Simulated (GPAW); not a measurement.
## FeS2 (Marcasite): G0W0 with GPAW, start to end

Wanted: ground state, empty states, screening and self-energy for FeS2 (Marcasite).

Calculated with GPAW 26.7.0; LDA and many-body steps on it, plane waves.

The database entry behind the starting cell differs from later determinations by our own check (an axis about 0.6 % short against later determinations), so it need not match the best structure at ambient conditions.

## (1) The starting structure

The structure is orthorhombic, space group Pnnm (No. 58). The conventional cell has a = 4.440 Å, b = 5.390 Å, c = 3.370 Å, α = 90.00°, β = 90.00°, γ = 90.00°. Fe has 6 S at 2.21 to 2.24 Å nearest. Nearest to S lie 3 Fe at 2.21 to 2.24 Å and 1 S at 2.25 Å. Farther neighbours and most contacts between anions are not listed.

Coordinates:

```
Fe S
1.0
     4.44000    0.00000    0.00000
     0.00000    5.39000    0.00000
     0.00000    0.00000    3.37000
Fe S
2 4
Direct
  0.00000 0.00000 0.00000
  0.50000 0.50000 0.50000
  0.20300 0.37500 0.00000
  0.29700 0.87500 0.50000
  0.79700 0.62500 0.00000
  0.70300 0.12500 0.50000
```

The cell and positions come from the Crystallography Open Database and are kept as given unless a step says otherwise.

## (2) Ground state

This step: GPAW 26.7.0; DFT, LDA, plane waves, PAW.

The ground-state density comes first.

run.py reads:

```python
import json
import numpy as np
from gpaw.mpi import world
from ase import Atoms
from gpaw import GPAW, PW, FermiDirac

atoms = Atoms(['Fe', 'Fe', 'S', 'S', 'S', 'S'],
    cell=[[4.4400000000, 0.0000000000, 0.0000000000],
      [0.0000000000, 5.3900000000, 0.0000000000],
      [0.0000000000, 0.0000000000, 3.3700000000]],
    scaled_positions=[[0.0000000000, 0.0000000000, 0.0000000000],
      [0.5000000000, 0.5000000000, 0.5000000000],
      [0.2030000000, 0.3750000000, 0.0000000000],
      [0.2970000000, 0.8750000000, 0.5000000000],
      [0.7970000000, 0.6250000000, 0.0000000000],
      [0.7030000000, 0.1250000000, 0.5000000000]],
    pbc=(True, True, True))
calc = GPAW(mode=PW(600),
    xc='LDA',
    kpts={'size': (6, 4, 8), 'gamma': True},
    occupations=FermiDirac(0.001),
    nbands=-9,
    convergence={'density': 1e-6, 'bands': -3},
    maxiter=100,
    txt='gs.txt')
atoms.calc = calc
res = {'energy': atoms.get_potential_energy()}
kpts = calc.get_ibz_k_points()
res['kpts'] = kpts
res['eigenvalues'] = [calc.get_eigenvalues(kpt=k) for k in range(len(kpts))]
res['n_electrons'] = calc.get_number_of_electrons()
calc.write('gs.gpw')

if world.rank == 0:
    with open('result.json', 'w') as f:
        json.dump(res, f, default=lambda x: x.tolist())
```

On the command line:

```console
$ mpirun -n 8 gpaw python run.py
```

Numbers of over 12 decimals in the logs are rounded to 6 here.

What it wrote:

```text
__  _  _
 | _ |_)|_||  |
 |__||  | ||/\| - 26.7.0

Input parameters:
  mode=PW(ecut=600.0),
  convergence={'density': 1e-06, 'bands': -3},
  kpts=MonkhorstPack(size=(6, 4, 8), gamma=True),
  maxiter=100,
  nbands=-9,
  occupations=Occupations(name='fermi-dirac', width=0.001, fixmagmom=False),
  xc=XC(name='LDA')
  [... matrices ...]
Diagonalizing LCAO Hamiltonian
Converting LCAO to pw mode
    .----------.
   /|          |
  / |  S       |
 *  |   Fe     |
 |  .----------.
 | /     S  S /
 |/ S        /
 Fe---------*

Atoms  # Å, Bohr magnetons
|   | symbol |        x |        y |        z |    initial magnetic moments |
| 0 |     Fe | 0.000000 | 0.000000 | 0.000000 | ( 0.0000,  0.0000,  0.0000) |
| 1 |     Fe | 2.220000 | 2.695000 | 1.685000 | ( 0.0000,  0.0000,  0.0000) |
| 2 |      S | 0.901320 | 2.021250 | 0.000000 | ( 0.0000,  0.0000,  0.0000) |
| 3 |      S | 1.318680 | 4.716250 | 1.685000 | ( 0.0000,  0.0000,  0.0000) |
| 4 |      S | 3.538680 | 3.368750 | 0.000000 | ( 0.0000,  0.0000,  0.0000) |
| 5 |      S | 3.121320 | 0.673750 | 1.685000 | ( 0.0000,  0.0000,  0.0000) |

Unit cell  # Å
| periodic |        x |        y |        z |  lengths |    angles |
|      yes | 4.440000 | 0.000000 | 0.000000 | 4.440000 | 90.000000 |
|      yes | 0.000000 | 5.390000 | 0.000000 | 5.390000 | 90.000000 |
|      yes | 0.000000 | 0.000000 | 3.370000 | 3.370000 | 90.000000 |

Number of symmetries: 4
Symmetry operations  # r_c * U_cc + t_c -> r_c
|   | kind |            matrix            |
| 0 |  E   |  1, 0, 0,  0, 1, 0,  0, 0, 1 |
| 1 |  σ   |  1, 0, 0,  0, 1, 0,  0, 0,-1 |
| 2 |  C2  | -1, 0, 0,  0,-1, 0,  0, 0, 1 |
| 3 |  i   | -1, 0, 0,  0,-1, 0,  0, 0,-1 |

BZ-sampling:
  Number of BZ points: 192
  Number of IBZ points: 70

  Monkhorst-Pack size: [6, 4, 8]
  Monkhorst-Pack shift: [0.083333, 0.125, 0.0625]

K-points  # in reciprocal-cell coordinates
|     |                                coordinates |     weight |
|   0 | (  0.00000000,   0.00000000,   0.00000000) | 0.00520833 |
|   1 | (  0.00000000,   0.00000000,   0.12500000) | 0.01041667 |
|   2 | (  0.00000000,   0.00000000,   0.25000000) | 0.01041667 |
|   3 | (  0.00000000,   0.00000000,   0.37500000) | 0.01041667 |
|   4 | (  0.00000000,   0.00000000,   0.50000000) | 0.00520833 |
|   5 | (  0.00000000,   0.25000000,   0.00000000) | 0.01041667 |
|   6 | (  0.00000000,   0.25000000,   0.12500000) | 0.02083333 |
|   7 | (  0.00000000,   0.25000000,   0.25000000) | 0.02083333 |
|   8 | (  0.00000000,   0.25000000,   0.37500000) | 0.02083333 |
|   9 | (  0.00000000,   0.25000000,   0.50000000) | 0.01041667 |
| ... |                                            |            |
|  69 | (  0.50000000,   0.50000000,   0.50000000) | 0.00520833 |

Plane wave coefficients: 2732
Cutoff: 600.0 eV

Spin-components: 1 (collinear spins)
Bands:           29
Projectors:      32
Spin-degeneracy: 2
Datatype:        complex128

  Storage: CPU
  Wave functions: 87_208_800 bytes (10_901_100 per core)
  Projectors: 78_187_200 bytes (9_773_400 per core)
  [... matrices ...]
Parallelization:
  kpt:    8
  domain: 1
  band:   1

Density:
  Valence electrons: 40.0
  Components: 1
  Grid points: [27 32 20]
  Charge: 0.0  # |e|

Potential:
  Grid points: [27 32 20]

species:
  Fe:
    name:    Iron
    Z:       26.0
    valence: 8
    core:    18
    charge:  0.0  # [|e|]
    compensation charges:
      type: gauss
      rc: 0.33  # [Å]
      lmax: 2
    cutoffs:
      filter: 2.06  # [Å]
      core: 2.67  # [Å]
    projectors
    | kind |    occ | energy [eV] | rcut [Å] |
    |   4s |  2.000 |      -5.481 |    1.164 |
    |   4p |  0.000 |      -1.431 |    1.058 |
    |   3d |  6.000 |      -7.753 |    1.058 |
    |    s |        |      21.730 |    1.164 |
    |    p |        |      25.780 |    1.058 |
    |    d |        |      19.459 |    1.058 |

    Using partial waves for Fe as LCAO basis

  S:
    name:    Sulfur
    Z:       16.0
    valence: 6
    core:    10
    charge:  0.0  # [|e|]
    compensation charges:
      type: gauss
      rc: 0.24  # [Å]
      lmax: 2
    cutoffs:
      filter: 1.77  # [Å]
      core: 1.66  # [Å]
    projectors
    | kind |    occ | energy [eV] | rcut [Å] |
    |   3s |  2.000 |     -17.278 |    0.974 |
    |   3p |  4.000 |      -7.106 |    0.979 |
    |    s |        |       9.933 |    0.974 |
    |    p |        |      20.105 |    0.979 |
    |    d |        |       0.000 |    0.900 |

    Using partial waves for S as LCAO basis

Reference energy: -112414.214515  # eV

eigensolver:
  PPCG
  Converge bands: -3
  niter=2

density mixing:
  MSR1-Mixer
  Pratt-step length: 0.05
  Maximum mixing coefficient: 0.75
  Old densities: 10
  SVD Regularization: 0.005
  Good broyden scale: 1.0
  Trust region scale: 1.0
  Backstep threshold: 4.0
  History deletion threshold: 6.0
  Fourier metric: weight=20.0, sigma=0.015

occupation numbers:
  Fermi-Dirac:
    width: 0.0010  # eV

poisson solver:
  ecut: 4800.0  # eV

xc functional:
  name: None

Initialization done in: 1.622 s

convergence criteria:
- Maximum integral of absolute [dens]ity change: 1e-06 electrons / valence electron
- Maximum [total energy] change in last 3 cyles: 0.0005 eV / valence electron
- Maximum integral of absolute [eigenst]ate change: 4e-08 eV^2 / valence electron
maximum number of iterations: 100

SCF iterations
|iter     |     time |      energy | eigst |  dens |
|iter:   1|  |  -46.004202 | +1.00 |       |
|iter:   2|  |  -44.972585 | -0.41 | -0.87 |
|iter:   3|  |  -44.143740 | -0.72 | -0.99 |
|iter:   4|  |  -43.825448 | -1.84 | -1.21 |
|iter:   5|  |  -43.663290 | -2.20 | -1.42 |
|iter:   6|  |  -43.684310 | -2.30 | -2.02 |
|iter:   7|  |  -43.658481 | -2.36 | -1.94 |
|iter:   8|  |  -43.656841 | -3.11 | -2.27 |
|iter:   9|  |  -43.656938c| -4.18 | -2.82 |
|iter:  10|  |  -43.656957c| -4.75 | -3.15 |
|iter:  11|  |  -43.656958c| -5.33 | -3.97 |
|iter:  12|  |  -43.656958c| -5.85 | -4.33 |
|iter:  13|  |  -43.656958c| -6.38 | -4.70 |
|iter:  14|  |  -43.656958c| -6.83 | -5.29 |
|iter:  15|  |  -43.656958c| -7.27 | -5.66 |
|iter:  16|  |  -43.656958c| -7.60c| -6.05c|

Converged in 16 steps
SCF loop duration: 9.069 s (0.567 s/step)
Energy contributions relative to reference atoms: (reference = -112414.214515)
  [... matrices ...]
Energy contributions:
  Kinetic:          21.167609
  Coulomb:         -16.653902
  Zero:              0.492737
  External:          0.000000
  Xc:              -48.663403
  Entropy:          -0.000000
  Spinorbit:         0.000000
  ----------------------------
  Free energy:     -43.656958
  Extrapolated:    -43.656958

dipole moment: (-10.939988, -13.280751, -29.869719)  # |e|*Ang

Fermi level: 9.475
Eigenvalues  # (at kpt = [0.000, 0.000, 0.000])
| band index |      eig [eV] | occ [0-2] |
|          0 |        -7.403 |     2.000 |
|        ... |               |           |
|         12 |         5.933 |     2.000 |
|         13 |         7.914 |     2.000 |
|         14 |         7.990 |     2.000 |
|         15 |         8.189 |     2.000 |
|         16 |         8.377 |     2.000 |
|         17 |         8.558 |     2.000 |
|         18 |         8.589 |     2.000 |
|         19 |         8.831 |     2.000 |
|         20 |        10.541 |     0.000 |
[...]
|         24 |        12.714 |     0.000 |
|         25 |        13.122 |     0.000 |
|         26 |        14.611 |     0.000 |
|         27 |        15.002 |     0.000 |
|         28 |        16.891 |     0.000 |

Gap: 0.749 eV
Transition (v -> c):
  (s=0, k=22, n=19, [0.17, 0.00, 0.25]) -> (s=0, k=14, n=20, [0.00, 0.50, 0.50])
Direct/indirect transitions are different
Direct gap: 1.061 eV
Transition at: (s=0, k=13, n=19, [0.00, 0.50, 0.38])
# Writing to gs.gpw (mode='')
  [... matrices ...]
```

The job ended after 12 s (8 MPI ranks of Intel Xeon 6975P-C (Granite Rapids), shared host; peak memory 1.6 GiB; 96 s of CPU time).

This step gave:

* total energy: -43.66 eV
* gap: 0.7488 eV
* k of the valence top: 0.1667, 0, 0.25
* k of the conduction bottom: 0, 0.5, 0.5
* least direct gap: 1.061 eV

The gap is indirect, with the least direct gap 0.31 eV higher.

## (3) Bands along the symmetry lines

Levels along a band path, at the cheap level, show where the edges lie and whether the meshes to come will hold them.

run.py reads:

```python
import json
import numpy as np
from gpaw.mpi import world
from gpaw import GPAW

path = [[0.000000, 0.000000, 0.000000],
    [0.062500, 0.000000, 0.000000],
    [0.125000, 0.000000, 0.000000],
    [0.187500, 0.000000, 0.000000],
    [0.250000, 0.000000, 0.000000],
    [0.312500, 0.000000, 0.000000],
    [0.375000, 0.000000, 0.000000],
    [0.437500, 0.000000, 0.000000],
    [0.500000, 0.000000, 0.000000],
    [0.500000, 0.062500, 0.000000],
    [0.500000, 0.125000, 0.000000],
    [0.500000, 0.187500, 0.000000],
    [0.500000, 0.250000, 0.000000],
    [0.500000, 0.312500, 0.000000],
    [0.500000, 0.375000, 0.000000],
    [0.500000, 0.437500, 0.000000],
    [0.500000, 0.500000, 0.000000],
    [0.437500, 0.500000, 0.000000],
    [0.375000, 0.500000, 0.000000],
    [0.312500, 0.500000, 0.000000],
    [0.250000, 0.500000, 0.000000],
    [0.187500, 0.500000, 0.000000],
    [0.125000, 0.500000, 0.000000],
    [0.062500, 0.500000, 0.000000],
    [0.000000, 0.500000, 0.000000],
    [0.000000, 0.437500, 0.000000],
    [0.000000, 0.375000, 0.000000],
    [0.000000, 0.312500, 0.000000],
    [0.000000, 0.250000, 0.000000],
    [0.000000, 0.187500, 0.000000],
    [0.000000, 0.125000, 0.000000],
    [0.000000, 0.062500, 0.000000],
    [0.000000, 0.000000, 0.000000],
    [0.000000, 0.000000, 0.062500],
    [0.000000, 0.000000, 0.125000],
    [0.000000, 0.000000, 0.187500],
    [0.000000, 0.000000, 0.250000],
    [0.000000, 0.000000, 0.312500],
    [0.000000, 0.000000, 0.375000],
    [0.000000, 0.000000, 0.437500],
    [0.000000, 0.000000, 0.500000],
    [0.062500, 0.000000, 0.500000],
    [0.125000, 0.000000, 0.500000],
    [0.187500, 0.000000, 0.500000],
    [0.250000, 0.000000, 0.500000],
    [0.312500, 0.000000, 0.500000],
    [0.375000, 0.000000, 0.500000],
    [0.437500, 0.000000, 0.500000],
    [0.500000, 0.000000, 0.500000],
    [0.500000, 0.062500, 0.500000],
    [0.500000, 0.125000, 0.500000],
    [0.500000, 0.187500, 0.500000],
    [0.500000, 0.250000, 0.500000],
    [0.500000, 0.312500, 0.500000],
    [0.500000, 0.375000, 0.500000],
    [0.500000, 0.437500, 0.500000],
    [0.500000, 0.500000, 0.500000],
    [0.437500, 0.500000, 0.500000],
    [0.375000, 0.500000, 0.500000],
    [0.312500, 0.500000, 0.500000],
    [0.250000, 0.500000, 0.500000],
    [0.187500, 0.500000, 0.500000],
    [0.125000, 0.500000, 0.500000],
    [0.062500, 0.500000, 0.500000],
    [0.000000, 0.500000, 0.500000],
    [0.000000, 0.437500, 0.500000],
    [0.000000, 0.375000, 0.500000],
    [0.000000, 0.312500, 0.500000],
    [0.000000, 0.250000, 0.500000],
    [0.000000, 0.187500, 0.500000],
    [0.000000, 0.125000, 0.500000],
    [0.000000, 0.062500, 0.500000],
    [0.000000, 0.000000, 0.500000],
    [0.500000, 0.000000, 0.000000],
    [0.500000, 0.000000, 0.062500],
    [0.500000, 0.000000, 0.125000],
    [0.500000, 0.000000, 0.187500],
    [0.500000, 0.000000, 0.250000],
    [0.500000, 0.000000, 0.312500],
    [0.500000, 0.000000, 0.375000],
    [0.500000, 0.000000, 0.437500],
    [0.500000, 0.000000, 0.500000],
    [0.000000, 0.500000, 0.000000],
    [0.000000, 0.500000, 0.062500],
    [0.000000, 0.500000, 0.125000],
    [0.000000, 0.500000, 0.187500],
    [0.000000, 0.500000, 0.250000],
    [0.000000, 0.500000, 0.312500],
    [0.000000, 0.500000, 0.375000],
    [0.000000, 0.500000, 0.437500],
    [0.000000, 0.500000, 0.500000],
    [0.500000, 0.500000, 0.000000],
    [0.500000, 0.500000, 0.062500],
    [0.500000, 0.500000, 0.125000],
    [0.500000, 0.500000, 0.187500],
    [0.500000, 0.500000, 0.250000],
    [0.500000, 0.500000, 0.312500],
    [0.500000, 0.500000, 0.375000],
    [0.500000, 0.500000, 0.437500],
    [0.500000, 0.500000, 0.500000]]
calc = GPAW('gs.gpw').fixed_density(kpts=path,
    symmetry='off',
    nbands=30,
    convergence={'bands': 26},
    txt='bands.txt')
res = {}
kpts = calc.get_ibz_k_points()
res['kpts'] = kpts
res['eigenvalues'] = [calc.get_eigenvalues(kpt=k) for k in range(len(kpts))]
res['n_electrons'] = calc.get_number_of_electrons()

if world.rank == 0:
    with open('result.json', 'w') as f:
        json.dump(res, f, default=lambda x: x.tolist())
```

On the command line:

```console
$ mpirun -n 8 gpaw python run.py
```

What it wrote:

```text
Diagonalizing LCAO Hamiltonian
Converting LCAO to pw mode
convergence criteria:
- Maximum integral of absolute [eigenst]ate change: 4e-08 eV^2 / valence electron
maximum number of iterations: 100

SCF iterations
|iter     |     time |      energy | eigst |  dens |
|iter:   1|  |             | +1.08 |       |
|iter:   2|  |             | -0.72 |       |
|iter:   3|  |             | -1.47 |       |
[...]
|iter:  17|  |             | -7.14 |       |
|iter:  18|  |             | -7.38 |       |
|iter:  19|  |             | -7.51c|       |
SCF steps: 19
  __  _  _
 | _ |_)|_||  |
 |__||  | ||/\| - 26.7.0

Input parameters:
  mode=PW(ecut=600.0),
  convergence={'bands': 26},
  gpts=array([27, 32, 20]),
  kpts=KPoints(kpts=array([[0.    , 0.    , 0.    ],
         [0.0625, 0.    , 0.    ],
         [0.125 , 0.    , 0.    ],
         [0.1875, 0.    , 0.    ],
         [0.25  , 0.    , 0.    ],
         [0.3125, 0.    , 0.    ],
         [0.375 , 0.    , 0.    ],
[...]
[0.5   , 0.0625, 0.    ],
[...]
[0.5   , 0.1875, 0.    ],
[...]
[0.5   , 0.3125, 0.    ],
[...]
[0.    , 0.    , 0.0625],
[...]
[0.    , 0.    , 0.1875],
[...]
[0.    , 0.    , 0.3125],
[...]
[0.1875, 0.5   , 0.5   ],
[...]
[0.0625, 0.5   , 0.5   ],
[...]
[0.    , 0.1875, 0.5   ],
[...]
[0.    , 0.0625, 0.5   ],
[...]
[0.5   , 0.5   , 0.25  ],
         [0.5   , 0.5   , 0.3125],
         [0.5   , 0.5   , 0.375 ],
         [0.5   , 0.5   , 0.4375],
         [0.5   , 0.5   , 0.5   ]])),
  maxiter=100,
  nbands=30,
  occupations=Occupations(name='fermi-dirac', width=0.001, fixmagmom=False),
  parallel={},
  symmetry=Symmetry(point_group=False, time_reversal=False),
  xc=XC(name='LDA')
```

Run time: 17 s. Hardware: 8 MPI ranks; peak memory 1.8 GiB.

This step gave:

| Item | Value |
| --- | --- |
| gap | 0.7102 eV |
| k of the valence top | 0.375, 0, 0 |
| k of the conduction bottom | 0, 0.5, 0.5 |
| least direct gap | 1.061 eV |

The gap is 0.710 eV, −0.039 eV from the run before at this level.

Electronic bands along the path, in eV, zero at the top of the highest filled band:

| point | band 17 | band 18 | band 19 | band 20 | band 21 | band 22 | band 23 | band 24 |
| --- | --- | --- | --- | --- | --- | --- | --- | --- |
| Γ | -1.05 | -0.87 | -0.84 | -0.60 | 1.11 | 1.33 | 2.63 | 3.00 |
| halfway | -0.94 | -0.83 | -0.82 | -0.37 | 1.50 | 1.64 | 1.94 | 2.15 |
| X | -0.76 | -0.76 | -0.15 | -0.15 | 1.70 | 1.70 | 1.77 | 1.77 |
| halfway | -0.89 | -0.89 | -0.50 | -0.50 | 1.65 | 1.65 | 1.80 | 1.80 |
| S | -1.24 | -1.24 | -1.02 | -1.02 | 1.28 | 1.28 | 1.88 | 1.88 |
| halfway | -0.92 | -0.92 | -0.53 | -0.53 | 1.36 | 1.36 | 2.31 | 2.31 |
| Y | -0.92 | -0.92 | -0.38 | -0.38 | 1.04 | 1.04 | 2.36 | 2.36 |
| halfway | -1.05 | -0.82 | -0.68 | -0.55 | 1.02 | 1.16 | 2.58 | 2.72 |
| Γ | -1.05 | -0.87 | -0.84 | -0.60 | 1.11 | 1.33 | 2.63 | 3.00 |
| halfway | -1.08 | -1.04 | -0.21 | -0.07 | 1.48 | 1.55 | 1.55 | 2.38 |
| Z | -1.00 | -1.00 | -0.44 | -0.44 | 1.35 | 1.35 | 1.59 | 1.59 |
| halfway | -0.93 | -0.93 | -0.39 | -0.39 | 1.19 | 1.19 | 1.71 | 1.71 |
| U | -0.87 | -0.87 | -0.36 | -0.36 | 1.40 | 1.40 | 1.82 | 1.82 |
| halfway | -0.99 | -0.99 | -0.37 | -0.37 | 1.45 | 1.45 | 1.72 | 1.72 |
| R | -0.70 | -0.70 | -0.38 | -0.38 | 1.51 | 1.51 | 2.00 | 2.00 |
| halfway | -1.19 | -1.19 | -0.39 | -0.39 | 1.08 | 1.08 | 2.18 | 2.18 |
| T | -1.55 | -1.55 | -0.40 | -0.40 | 0.71 | 0.71 | 2.12 | 2.12 |
| halfway | -1.09 | -1.09 | -0.42 | -0.42 | 0.97 | 0.97 | 1.96 | 1.96 |
| Z | -1.00 | -1.00 | -0.44 | -0.44 | 1.35 | 1.35 | 1.59 | 1.59 |
| jump to X | -0.76 | -0.76 | -0.15 | -0.15 | 1.70 | 1.70 | 1.77 | 1.77 |
| halfway | -0.99 | -0.99 | -0.28 | -0.28 | 0.95 | 0.95 | 2.12 | 2.12 |
| U | -0.87 | -0.87 | -0.36 | -0.36 | 1.40 | 1.40 | 1.82 | 1.82 |
| jump to Y | -0.92 | -0.92 | -0.38 | -0.38 | 1.04 | 1.04 | 2.36 | 2.36 |
| halfway | -1.03 | -1.03 | -0.06 | -0.06 | 1.24 | 1.24 | 1.85 | 1.85 |
| T | -1.55 | -1.55 | -0.40 | -0.40 | 0.71 | 0.71 | 2.12 | 2.12 |
| jump to S | -1.24 | -1.24 | -1.02 | -1.02 | 1.28 | 1.28 | 1.88 | 1.88 |

## (4) Empty states on the mesh, 4×4×4 mesh, 141 bands

The sums over transitions need many empty states on a uniform mesh; this step solves for them.

run.py reads:

```python
import json
import numpy as np
from gpaw.mpi import world
from gpaw import GPAW

calc = GPAW('gs.gpw').fixed_density(kpts={'size': (4, 4, 4), 'gamma': True},
    nbands=164,
    convergence={'bands': 141},
    txt='nscf.txt')
calc.write('full.gpw', mode='all')
res = {}
kpts = calc.get_ibz_k_points()
res['kpts'] = kpts
res['eigenvalues'] = [calc.get_eigenvalues(kpt=k) for k in range(len(kpts))]
res['n_electrons'] = calc.get_number_of_electrons()

if world.rank == 0:
    with open('result.json', 'w') as f:
        json.dump(res, f, default=lambda x: x.tolist())
```

On the command line:

```console
$ mpirun -n 8 gpaw python run.py
```

What it wrote:

```text
Diagonalizing LCAO Hamiltonian
Converting LCAO to pw mode
convergence criteria:
- Maximum integral of absolute [eigenst]ate change: 4e-08 eV^2 / valence electron
maximum number of iterations: 100

SCF iterations
|iter     |     time |      energy | eigst |  dens |
|iter:   1|  |             | +4.23 |       |
|iter:   2|  |             | +3.08 |       |
|iter:   3|  |             | +1.89 |       |
[...]
|iter:  15|  |             | -6.76 |       |
|iter:  16|  |             | -7.31 |       |
|iter:  17|  |             | -7.61c|       |
SCF steps: 17
  __  _  _
 | _ |_)|_||  |
 |__||  | ||/\| - 26.7.0

Input parameters:
  mode=PW(ecut=600.0),
  convergence={'bands': 141},
  gpts=array([27, 32, 20]),
  kpts=MonkhorstPack(size=(4, 4, 4), gamma=True),
  maxiter=100,
  nbands=164,
  occupations=Occupations(name='fermi-dirac', width=0.001, fixmagmom=False),
  parallel={},
  xc=XC(name='LDA')
# Writing to full.gpw (mode='all')
  [... matrices ...]

timing:  # [seconds]
  Total: 0.094  # ━━━━━━━━━━━━━━━━━━━━━━━━━━━━━━━━━━━━━━━━━━━━━━━━━━━━━━━━━━━
```

It took 30 s on 8 MPI ranks; peak memory 1.9 GiB.

Numbers from this step:

```yaml
gap: 0.7619 eV
k_of_the_valence_top: 0.25, 0, 0.25
k_of_the_conduction_bottom: 0, 0.5, 0.5
least_direct_gap: 1.072 eV
k_points_computed: 30
lowest_point_of_the_top_converged_band_above_the_valence_top: 59.9815 eV
```

On this mesh the gap is 0.762 eV.

(Continued in part 2 of 2.)

[Paths, hosts, dates, memory and timing lines, banners, echoed tables and standing remarks are left out of the program output.]

[Logs are printed without paths, hosts, clocks, repeated set-up lines and the standing remarks that a program may print on its own settings, such as how far it seeks lower states.]

[Runs of the session that timed out or met a known fault of the program may be left out.]

[Hosts, paths, dates, database ids (printed as entryN), source tags and the programs' standing remarks are cut or masked in the printed files.]
